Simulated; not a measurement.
## Li2Si2O5 (Ccc2): the host for defect calculations: cost of one run

Plane-wave PAW DFT, PBEsol; single point of the defect-free supercell, a test of its k-points. The cell holds 216 atoms.

The input, pristine.sampling/input.yaml:

```yaml
crystal:
  lattice:
    - [-11.6521169028, 0.0, 0.0]
    - [0.0, 14.6709703069, 0.0]
    - [0.0, 0.0, -14.3691225819]
  atoms:
    - { symbol: Li, position: [0.0760442019, 0.0574875062, 0.198772466] }
    - { symbol: Li, position: [0.3260442018, 0.5574875062, 0.198772466] }
    - { symbol: Li, position: [0.0760442019, 0.9425124938, 0.0321057994] }
    - { symbol: Li, position: [0.3260442018, 0.4425124938, 0.0321057994] }
    - { symbol: Li, position: [0.1739557982, 0.5574875062, 0.0321057994] }
    - { symbol: Li, position: [0.4239557982, 0.0574875062, 0.0321057994] }
    - { symbol: Li, position: [0.1739557982, 0.4425124938, 0.198772466] }
    - { symbol: Li, position: [0.4239557982, 0.9425124938, 0.198772466] }
    - { symbol: Si, position: [0.1720439198, 0.1477488331, 0.0311949859] }
    - { symbol: Si, position: [0.4220439198, 0.6477488331, 0.0311949859] }
    - { symbol: Si, position: [0.0779560802, 0.3522511669, 0.0311949859] }
    - { symbol: Si, position: [0.3279560802, 0.8522511669, 0.0311949859] }
    - { symbol: Si, position: [0.0779560802, 0.6477488331, 0.1978616525] }
    - { symbol: Si, position: [0.3279560802, 0.1477488331, 0.1978616525] }
    - { symbol: Si, position: [0.1720439198, 0.8522511669, 0.1978616525] }
    - { symbol: Si, position: [0.4220439198, 0.3522511669, 0.1978616525] }
    - { symbol: O, position: [0.1658735889, 0.5710098389, 0.1662959487] }
    - { symbol: O, position: [0.4158735889, 0.0710098389, 0.1662959487] }
    - { symbol: O, position: [0.1658735889, 0.4289901611, 0.3329626154] }
    - { symbol: O, position: [0.4158735889, 0.9289901611, 0.3329626154] }
    - { symbol: O, position: [0.125, 0.75, 0.1781507426] }
    - { symbol: O, position: [0.375, 0.25, 0.1781507426] }
    - { symbol: O, position: [0.0841264111, 0.9289901611, 0.1662959487] }
    - { symbol: O, position: [0.3341264111, 0.4289901611, 0.1662959487] }
    - { symbol: O, position: [0.125, 0.25, 0.0114840759] }
    - { symbol: O, position: [0.375, 0.75, 0.0114840759] }
    - { symbol: O, position: [0.2025648284, 0.862839297, 0.3101054481] }
    - { symbol: O, position: [0.4525648284, 0.362839297, 0.3101054481] }
    - { symbol: O, position: [0.2025648284, 0.137160703, 0.1434387814] }
    - { symbol: O, position: [0.4525648284, 0.637160703, 0.1434387814] }
[... 180 atom lines left out ...]
    - { symbol: O, position: [0.5474351716, 0.362839297, 0.8101054481] }
    - { symbol: O, position: [0.7974351716, 0.862839297, 0.8101054481] }
    - { symbol: O, position: [0.5474351716, 0.637160703, 0.9767721148] }
    - { symbol: O, position: [0.7974351716, 0.137160703, 0.9767721148] }
    - { symbol: O, position: [0.5841264111, 0.0710098389, 0.999629282] }
    - { symbol: O, position: [0.8341264111, 0.5710098389, 0.999629282] }
basis:
  ecutwfc: 420
  xc_grid: 2
hamiltonian:
  xc: pbesol
kpoints:
  mp_grid: { grid: [1, 1, 1] }
scf:
  occupations: { method: fermi_dirac, width: 0.01 }
  max_iter: 80
```

Launch:

```bash
$ dft run input.yaml --threads 4 --pin off --max-ram 15073MiB --backend cpu --events-out ev --progress --plain --runs-dir out
```

For reference, a run of the same kind (18 atoms, 36 k-points, 62 bands and 4,009 plane waves; 7 SCF cycles) took 8.8 s and 0.73 GiB on the same hardware.

Q: Estimate wall time and peak memory on 4 threads of Arm Neoverse V1, shared host.

A cutoff of 420 eV is a sphere of radius 10.5 Å⁻¹, so a cell of 2456 Å³ holds about V·G³/6π² = 48,005 plane waves. At two electrons a band, the 1056 electrons need 528 bands, and 216 more are carried. The run has 1 k-point, 744 bands and 47,987 plane waves. Taking the work of a cycle as k-points × spins × bands × plane waves, that is 4 times the reference, or 35 s at the reference's 7 cycles. The run needed as many. One copy of the wavefunctions takes 0.53 GiB at 16 bytes a coefficient, against 0.13 GiB in the reference; grids, projectors and work arrays come on top. Measured: about 46 s, with a peak of 4 GiB. The run took longer than the estimate, which leaves out the steps that grow as the square of the band count.

[Logs are printed without paths, hosts, clocks, repeated set-up lines and the standing remarks that a program may print on its own settings, such as how far it seeks lower states.]

[Hosts, paths, dates, database ids (printed as entryN), source tags and the programs' standing remarks are cut or masked in the printed files.]

[Runs of the host that timed out are not shown.]

[For some hosts the program warned that the k-mesh of the response run may be too coarse for force constants and the static dielectric constant; such warnings are not always shown.]
